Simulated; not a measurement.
Computed results, one entry a study.

```
! title: PbI2 (P-3m1): spin-orbit coupling beyond the local functionals
! method: DFT, HSE06 with spin-orbit coupling, plane waves, PAW (and 1 further level or step)
! program: unnamed code
! settings of one run: cutoff 420 eV, 6×6×2 k-mesh, default PAW, PAW set soft 2
! cost: 2 runs, 1.9 min in all on 1 × NVIDIA H100 80GB HBM3 (shared by 6 runs) with 3 threads of AMD EPYC 7R13 (Zen 3), shared host (the runs of this entry)
! notes: The cell and positions come from the Crystallography Open Database and are kept as given unless a step says otherwise.
! HSE06: 2.92 eV
! HSE06+SOC: 2.05 eV
CELL_PARAMETERS angstrom
4.55500 0.00000 0.00000
-2.27750 3.94475 0.00000
0.00000 0.00000 6.97700
ATOMIC_POSITIONS crystal
Pb 0.00000 0.00000 0.00000
I 0.33333 0.66667 0.26500
I 0.66667 0.33333 0.73500
```

[Paths, hosts, dates, memory and timing lines, banners, echoed tables and standing remarks are left out of the program output.]

[Logs are printed without paths, hosts, clocks, repeated set-up lines and the standing remarks that a program may print on its own settings, such as how far it seeks lower states.]

[Runs of the session that timed out or met a known fault of the program may be left out.]

[Cells called generated may have been cut or substituted from an entry of the Crystallography Open Database or the Materials Project.]

[Hosts, paths, dates, database ids (printed as entryN), source tags and the programs' standing remarks are cut or masked in the printed files.]
